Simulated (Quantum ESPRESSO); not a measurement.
**Collinear magnetic orders of EuMn2As2 with Quantum ESPRESSO**

Wanted: the moments of EuMn2As2 and the energy of each order that was tried.

Method: PBE with U = 6 eV on Eu f (atomic projectors); plane waves with SSSP 1.3 efficiency PBE potentials, no spin-orbit coupling, in Quantum ESPRESSO 7.5.

**1. Set-up**

Symmetry: P-3m1, No. 164, trigonal system. The conventional cell has a = 4.287 Å, b = 4.287 Å, c = 7.225 Å, α = 90.00°, β = 90.00°, γ = 120.00°. Nearest to Eu lie 6 As at 3.11 Å. Nearest to Mn lie 4 As at 2.60 to 2.62 Å. Nearest to As lie 4 Mn at 2.60 to 2.62 Å and 3 Eu at 3.11 Å. Farther neighbours are not listed.

Structure file:

```cif
data_structure
_symmetry_space_group_name_H-M 'P-3m1'
_symmetry_Int_Tables_number 164
_cell_length_a 4.2870
_cell_length_b 4.2870
_cell_length_c 7.2250
_cell_angle_alpha 90.000
_cell_angle_beta 90.000
_cell_angle_gamma 120.000
_cell_volume 114.99
loop_
_atom_site_label
_atom_site_type_symbol
_atom_site_symmetry_multiplicity
_atom_site_Wyckoff_symbol
_atom_site_fract_x
_atom_site_fract_y
_atom_site_fract_z
_atom_site_occupancy
Eu1 Eu 1 a 0.00000 0.00000 0.00000 1
Mn1 Mn 2 d 0.33333 0.66667 0.62000 1
As1 As 2 d 0.33333 0.66667 0.26000 1
```

The cell comes from the Crystallography Open Database.

**2. Run 1 (ferro +++)**

The signs are those of the starting moments on the seeded atoms, the atoms that are given a moment.

Input file pw.in:

```
&CONTROL
  calculation = 'scf'
  prefix = 'pwscf'
  outdir = './tmp'
  pseudo_dir = './pseudo'
  disk_io = 'nowf'
/
&SYSTEM
  ibrav = 0
  celldm(1) = 8
  nat = 5
  ntyp = 3
  ecutwfc = 65
  ecutrho = 780
  nbnd = 45
  occupations = 'smearing'
  smearing = 'fd'
  degauss = 0.00367493
  nspin = 2
  starting_magnetization(1) = 0.4118
  starting_magnetization(2) = 0.2333
  starting_magnetization(3) = 0
/
&ELECTRONS
  conv_thr = 1d-08
  electron_maxstep = 150
  mixing_beta = 0.3
/
ATOMIC_SPECIES
Eu    151.9640 Eu.paw.z_17.atompaw.wentzcovitch.v1.2.upf
Mn     54.9380 mn_pbe_v1.5.uspp.F.UPF
As     74.9216 As.pbe-n-rrkjus_psl.0.2.UPF
CELL_PARAMETERS alat
   1.0126569870338    0.0000000000000    0.0000000000000
  -0.5063284935169    0.8769866760855    0.0000000000000
   0.0000000000000    0.0000000000000    1.7066589063026
ATOMIC_POSITIONS crystal
Eu      0.0000000000    0.0000000000    0.0000000000
Mn      0.3333333333    0.6666666667    0.6200000000
Mn      0.6666666667    0.3333333333    0.3800000000
As      0.3333333333    0.6666666667    0.2600000000
As      0.6666666667    0.3333333333    0.7400000000
K_POINTS automatic
8 8 4 0 0 0
HUBBARD {atomic}
U Eu-4f 6.0000
```

Command:

```bash
$ OMP_NUM_THREADS=1 mpirun -n 4 pw.x -nk 4 -in pw.in > pw.out
```

Log:

```text
Program PWSCF v.7.5 starts

     file Eu.paw.z_17.atompaw.wentzcovitch.v1.2.upf: wavefunction(s)  6S 0P 5D 0D 4F 0F renormalized
     Message from routine setup:
     using ibrav=0 with symmetry is DISCOURAGED, use correct ibrav instead

     K-points division:     npool     =       4
     Subspace diagonalization in iterative solution of the eigenvalue problem:

     G-vector sticks info
     --------------------
     sticks:   dense  smooth     PW     G-vecs:    dense   smooth      PW
     Sum        3511    1165    337               285331    54911    8293

     Using Slab Decomposition

     bravais-lattice index     =            0
     lattice parameter (alat)  =       8.0000  a.u.
     unit-cell volume          =     776.0185 (a.u.)^3
     number of atoms/cell      =            5
     number of atomic types    =            3
     number of electrons       =        57.00
     number of Kohn-Sham states=           45
     kinetic-energy cutoff     =      65.0000  Ry
     charge density cutoff     =     780.0000  Ry
     scf convergence threshold =      1.0E-08
     mixing beta               =       0.3000
     number of iterations used =            8  plain     mixing
     Exchange-correlation= PBE
                           (   1   4   3   4   0   0   0)
     Hubbard projectors: atomic
     Hubbard parameters of DFT+U (Dudarev formulation) in eV:
     U(Eu-4f) =  6.0000

     Internal variables: lda_plus_u =T, lda_plus_u_kind = 0

     Internal variables: orbital_resolved =F, hub_pot_fix =F, apply_U = F

     celldm(1)=   8.000000  celldm(2)=   0.000000  celldm(3)=   0.000000
     celldm(4)=   0.000000  celldm(5)=   0.000000  celldm(6)=   0.000000

     crystal axes: (cart. coord. in units of alat)
               a(1) = (   1.012657   0.000000   0.000000 )
               a(2) = (  -0.506328   0.876987   0.000000 )
               a(3) = (   0.000000   0.000000   1.706659 )

     reciprocal axes: (cart. coord. in units 2 pi/alat)
               b(1) = (  0.987501  0.570134 -0.000000 )
               b(2) = (  0.000000  1.140268  0.000000 )
               b(3) = (  0.000000 -0.000000  0.585940 )

     PseudoPot. # 1 for Eu read from file:
     Eu.paw.z_17.atompaw.wentzcovitch.v1.2.upf
     Pseudo is Projector augmented-wave + core cor, Zval = 17.0
     Generated using ATOMPAW code
     Shape of augmentation charge: BESSEL
     Using radial grid of 1109 points,  8 beta functions with:
                l(1) =   0
                l(2) =   0
                l(3) =   1
                l(4) =   1
                l(5) =   2
                l(6) =   2
                l(7) =   3
                l(8) =   3
     Q(r) pseudized with 0 coefficients

     PseudoPot. # 2 for Mn read from file:
     mn_pbe_v1.5.uspp.F.UPF
     Pseudo is Ultrasoft + core correction, Zval = 15.0
     Generated by new atomic code, or converted to UPF format
     Using radial grid of  859 points,  6 beta functions with:
                l(1) =   0
                l(2) =   0
                l(3) =   1
                l(4) =   1
                l(5) =   2
                l(6) =   2
     Q(r) pseudized with  8 coefficients,  rinner =    0.950   0.950   0.950
                                                       0.950   0.950

     PseudoPot. # 3 for As read from file:
     As.pbe-n-rrkjus_psl.0.2.UPF
     Pseudo is Ultrasoft + core correction, Zval =  5.0
     Generated using "atomic" code by A. Dal Corso  v.5.0.99 svn rev. 10869
     Using radial grid of 1209 points,  4 beta functions with:
                l(1) =   0
                l(2) =   0
                l(3) =   1
                l(4) =   1
     Q(r) pseudized with 0 coefficients

     atomic species   valence    mass     pseudopotential
     Eu               17.00   151.96400     Eu( 1.00)
     Mn               15.00    54.93800     Mn( 1.00)
     As                5.00    74.92160     As( 1.00)

     Starting magnetic structure
     atomic species   magnetization
     Eu              0.412
     Mn              0.233
     As              0.000

     12 Sym. Ops., with inversion, found

   Cartesian axes

     site n.     atom                  positions (alat units)
         1        Eu     tau(   1) = (   0.0000000   0.0000000   0.0000000  )
         2        Mn     tau(   2) = (  -0.0000000   0.5846578   1.0581285  )
         3        Mn     tau(   3) = (   0.5063285   0.2923289   0.6485304  )
         4        As     tau(   4) = (  -0.0000000   0.5846578   0.4437313  )
         5        As     tau(   5) = (   0.5063285   0.2923289   1.2629276  )

     number of k points=    35  Fermi-Dirac smearing, width (Ry)=  0.0037
                       cart. coord. in units 2pi/alat
        k(    1) = (   0.0000000   0.0000000   0.0000000), wk =   0.0039062
        k(    2) = (   0.0000000   0.0000000   0.1464850), wk =   0.0078125
        k(    3) = (   0.0000000   0.0000000  -0.2929701), wk =   0.0039062
        k(    4) = (   0.0000000   0.1425335   0.0000000), wk =   0.0234375
        k(    5) = (   0.0000000   0.1425335   0.1464850), wk =   0.0234375
        [... 30 further k-points ...]

     Dense  grid:   285331 G-vectors     FFT dimensions: (  75,  75, 125)

     Smooth grid:    54911 G-vectors     FFT dimensions: (  45,  45,  72)

     Check: negative core charge=   -0.000005
     Generating pointlists ...
     new r_m :   0.3028 (alat units)  2.4221 (a.u.) for type    1
     new r_m :   0.2534 (alat units)  2.0275 (a.u.) for type    2
     new r_m :   0.2534 (alat units)  2.0275 (a.u.) for type    3

     Initial potential from superposition of free atoms

     starting charge      55.9946, renormalised to      57.0000

     STARTING HUBBARD OCCUPATIONS:

     =================== HUBBARD OCCUPATIONS ===================
     ------------------------ ATOM    1 ------------------------
     Tr[ns(  1)] (up, down, total) =   6.00000  0.00000  6.00000
     Atomic magnetic moment for atom   1 =   6.00000
     [... lines left out ...]
     Number of occupied Hubbard levels =    6.0000

     Atomic wfc used for Hubbard projectors are NOT orthogonalized

     Starting wfcs are   66 randomized atomic wfcs
     Checking if some PAW data can be deallocated...

     Self-consistent Calculation

     iteration #  1     ecut=    65.00 Ry     beta= 0.30
     Davidson diagonalization with overlap
     ethr =  1.00E-02,  avg # of iterations =  2.1

     =================== HUBBARD OCCUPATIONS ===================
     ------------------------ ATOM    1 ------------------------
     Tr[ns(  1)] (up, down, total) =   6.98129  0.01070  6.99199
     Atomic magnetic moment for atom   1 =   6.97059
     [... lines left out ...]
     Number of occupied Hubbard levels =    6.9920

     total energy              =   -1101.14961529 Ry
     estimated scf accuracy    <       1.06824352 Ry

     total magnetization       =    14.96 Bohr mag/cell
     absolute magnetization    =    15.20 Bohr mag/cell

     iteration #  2     ecut=    65.00 Ry     beta= 0.30
     Davidson diagonalization with overlap
     ethr =  1.87E-03,  avg # of iterations =  2.3

     total energy              =   -1101.11555493 Ry
     estimated scf accuracy    <       1.80641687 Ry

     total magnetization       =    12.77 Bohr mag/cell
     absolute magnetization    =    13.23 Bohr mag/cell

     iteration #  3     ecut=    65.00 Ry     beta= 0.30
     Davidson diagonalization with overlap
     ethr =  1.87E-03,  avg # of iterations =  1.2

     total energy              =   -1101.42891241 Ry
     estimated scf accuracy    <       0.39250789 Ry

     total magnetization       =    15.60 Bohr mag/cell
     absolute magnetization    =    15.86 Bohr mag/cell

     [... further iterations left out ...]

     iteration # 14     ecut=    65.00 Ry     beta= 0.30
     Davidson diagonalization with overlap
     ethr =  9.24E-10,  avg # of iterations =  2.5

     negative rho (up, down):  0.000E+00 1.395E-04

     total energy              =   -1101.48763313 Ry
     estimated scf accuracy    <       0.00000008 Ry

     total magnetization       =    15.77 Bohr mag/cell
     absolute magnetization    =    16.03 Bohr mag/cell

     iteration # 15     ecut=    65.00 Ry     beta= 0.30
     Davidson diagonalization with overlap
     ethr =  1.33E-10,  avg # of iterations =  3.3

     negative rho (up, down):  0.000E+00 1.391E-04

     total energy              =   -1101.48763327 Ry
     estimated scf accuracy    <       0.00000019 Ry

     total magnetization       =    15.77 Bohr mag/cell
     absolute magnetization    =    16.04 Bohr mag/cell

     iteration # 16     ecut=    65.00 Ry     beta= 0.30
     Davidson diagonalization with overlap
     ethr =  1.33E-10,  avg # of iterations =  2.1

     negative rho (up, down):  0.000E+00 1.390E-04

     total energy              =   -1101.48763329 Ry
     estimated scf accuracy    <       0.00000003 Ry

     total magnetization       =    15.77 Bohr mag/cell
     absolute magnetization    =    16.04 Bohr mag/cell

     iteration # 17     ecut=    65.00 Ry     beta= 0.30
     Davidson diagonalization with overlap
     ethr =  5.39E-11,  avg # of iterations =  2.4

     negative rho (up, down):  0.000E+00 1.390E-04

     Magnetic moment per site  (integrated on atomic sphere of radius R)
     atom   1 (R=0.303)  charge= 14.9094  magn=  6.9294
     atom   2 (R=0.253)  charge= 13.2577  magn=  3.9219
     atom   3 (R=0.253)  charge= 13.2577  magn=  3.9219
     atom   4 (R=0.253)  charge=  3.1025  magn= -0.0446
     atom   5 (R=0.253)  charge=  3.1025  magn= -0.0446

     End of self-consistent calculation

     =================== HUBBARD OCCUPATIONS ===================
     ------------------------ ATOM    1 ------------------------
     Tr[ns(  1)] (up, down, total) =   6.90642  0.01012  6.91655
     Atomic magnetic moment for atom   1 =   6.89630
     [... lines left out ...]
     Number of occupied Hubbard levels =    6.9165

     [... lines left out ...]
     the Fermi energy is     9.5828 ev

!    total energy              =   -1101.48763330 Ry
     estimated scf accuracy    <          2.7E-09 Ry
     smearing contrib. (-TS)   =      -0.00253847 Ry
     internal energy E=F+TS    =   -1101.48509484 Ry

     The total energy is F=E-TS. E is the sum of the following terms:
     one-electron contribution =    -389.28575643 Ry
     hartree contribution      =     219.99390504 Ry
     xc contribution           =     -93.23533836 Ry
     ewald contribution        =    -382.24509420 Ry
     Hubbard energy            =       0.02253427 Ry
     one-center paw contrib.   =    -456.73534515 Ry

     total magnetization       =    15.77 Bohr mag/cell
     absolute magnetization    =    16.04 Bohr mag/cell

     convergence has been achieved in  17 iterations

=------------------------------------------------------------------------------=
   JOB DONE.
=------------------------------------------------------------------------------=
```

Wall time 9.9 min (4 MPI ranks of Arm Neoverse N1, shared host); peak memory 3.7 GiB; 40 min of CPU time.

Spin moment in the atom's sphere by atom:

```
atom  spin moment in the atom's sphere (μB)
 Eu1                                   6.93
 Mn2                                   3.92
 Mn3                                   3.92
 As4                                  -0.04
 As5                                  -0.04
```

This step gave:

```yaml
smearing_term_ts: 0.03454 eV
magnetization: 15.77 μB
absolute_magnetization: 16.04 μB
final_state: ferromagnetic
```

Spin density in the ac plane at fractional y = 0.333, with atoms of Mn and As within 0.2 Å of it.

Values in e/Å³, 23 rows by 14 columns, each cell a mean:
```
0.0 0.0 0.0 0.0 0.0 0.0 0.0 0.0 0.0 0.0 0.0 0.0 0.0 0.0
0.0 0.0 0.0 0.0 0.0 0.0 0.0 0.0 0.0 0.0 0.0 0.0 0.0 0.0
0.0 0.0 0.0 0.0 0.0 0.0 0.0 0.0 0.0 0.0 0.0 0.0 0.0 0.0
0.0 0.0 0.0 0.0 0.0 0.0 0.0 0.0 0.0 0.0 0.0 0.0 0.0 0.0
0.0 0.0 0.0 0.0 0.0 0.0 0.0 0.0 0.0 0.0 0.0 0.0 0.0 0.0
0.0 0.0 0.0 0.0 0.0 0.0 0.0 0.0 0.0 0.0 0.0 0.0 0.0 0.0
0.0 0.0 0.0 0.0 0.0 0.0 0.0 0.0 0.0 0.0 0.0 0.0 0.0 0.0
0.0 0.0 0.1 0.0 0.0 0.0 0.0 0.0 0.0 0.0 0.0 0.0 0.0 0.0
0.0 0.1 0.1 0.1 0.0 0.0 0.0 0.0 0.0 0.0 0.0 0.0 0.0 0.0
0.0 0.0 0.1 0.0 0.0 0.0 0.0 0.0 0.0 0.0 0.0 0.0 0.0 0.0
0.0 0.0 0.0 0.0 0.0 0.0 0.0 0.0 0.0 0.0 0.0 0.0 0.0 0.0
0.0 0.0 0.0 0.0 0.0 0.0 0.1 0.1 0.2 0.3 0.2 0.1 0.1 0.0
0.0 0.0 0.0 0.0 0.0 0.0 0.1 0.4 1.0 1.8 1.2 0.5 0.1 0.0
0.0 0.0 0.0 0.0 0.0 0.1 0.2 0.8 3.0 5.3 3.7 1.1 0.3 0.1
0.0 0.0 0.0 0.0 0.0 0.0 0.2 0.9 3.6 5.8 4.3 1.3 0.3 0.1
0.0 0.0 0.0 0.0 0.0 0.0 0.1 0.5 1.6 2.7 1.9 0.7 0.2 0.0
0.0 0.0 0.0 0.0 0.0 0.0 0.1 0.2 0.4 0.6 0.4 0.2 0.1 0.0
0.0 0.0 0.0 0.0 0.0 0.0 0.0 0.1 0.1 0.1 0.1 0.1 0.0 0.0
0.0 0.0 0.0 0.0 0.0 0.0 0.0 0.0 0.0 0.1 0.0 0.0 0.0 0.0
0.0 0.0 0.0 0.0 0.0 0.0 0.0 0.0 0.0 0.0 0.0 0.0 0.0 0.0
0.0 0.0 0.0 0.0 0.0 0.0 0.0 0.0 0.0 0.0 0.0 0.0 0.0 0.0
0.0 0.0 0.0 0.0 0.0 0.0 0.0 0.0 0.0 0.0 0.0 0.0 0.0 0.0
0.0 0.0 0.0 0.0 0.0 0.0 0.0 0.0 0.0 0.0 0.0 0.0 0.0 0.0
```
Columns run along a (4.3 Å), rows up along c (7.2 Å). Atoms in or near the plane, at fractional coordinates: Mn at (0.67, 0.38), As at (0.67, 0.74).

Valence density in the ac plane at fractional y = 0.333, with atoms of Mn and As within 0.2 Å of it. It is the smooth field of the valence electrons, not physical close to the nuclei.

Ten steps, logarithmic in the rise over the least value, from '_' (0 e/Å³) to '@' (17 e/Å³), each cell a mean:
```
__......____________________
____....________........____
____________....::::::....__
__________....::------::::..
..________..::--::::::--::..
..______....::::::--::::::::
..______....::::::::::::::::
..______....::::::::::::::..
..______......::::--::::::..
__________......::::::::....
____________....::::::....__
____________..::------::..__
____________..==**%%##==::..
__________..::**@@@@@@**--..
............::**@@@@@@##--..
............::==##@@%%++::..
..............::==++==::....
............................
..........__________________
__........__________________
__......____________________
__......____________________
__........__________________
```
Columns run along a (4.3 Å), rows up along c (7.2 Å). Atoms in or near the plane, at fractional coordinates: Mn at (0.67, 0.38), As at (0.67, 0.74).

[end of part 1 of 2]

[Logs and program files are shortened in this print: banners, set-up blocks, solver, clock and traceback lines can be left out without a mark of their own.]

[Logs are printed without paths, hosts, clocks, repeated set-up lines and the standing remarks that a program may print on its own settings, such as how far it seeks lower states.]

[Hosts, paths, dates, database ids (printed as entryN), source tags and the programs' standing remarks are cut or masked in the printed files.]

[Where a cell is said to come from a database of computed structures, the database is the Materials Project.]
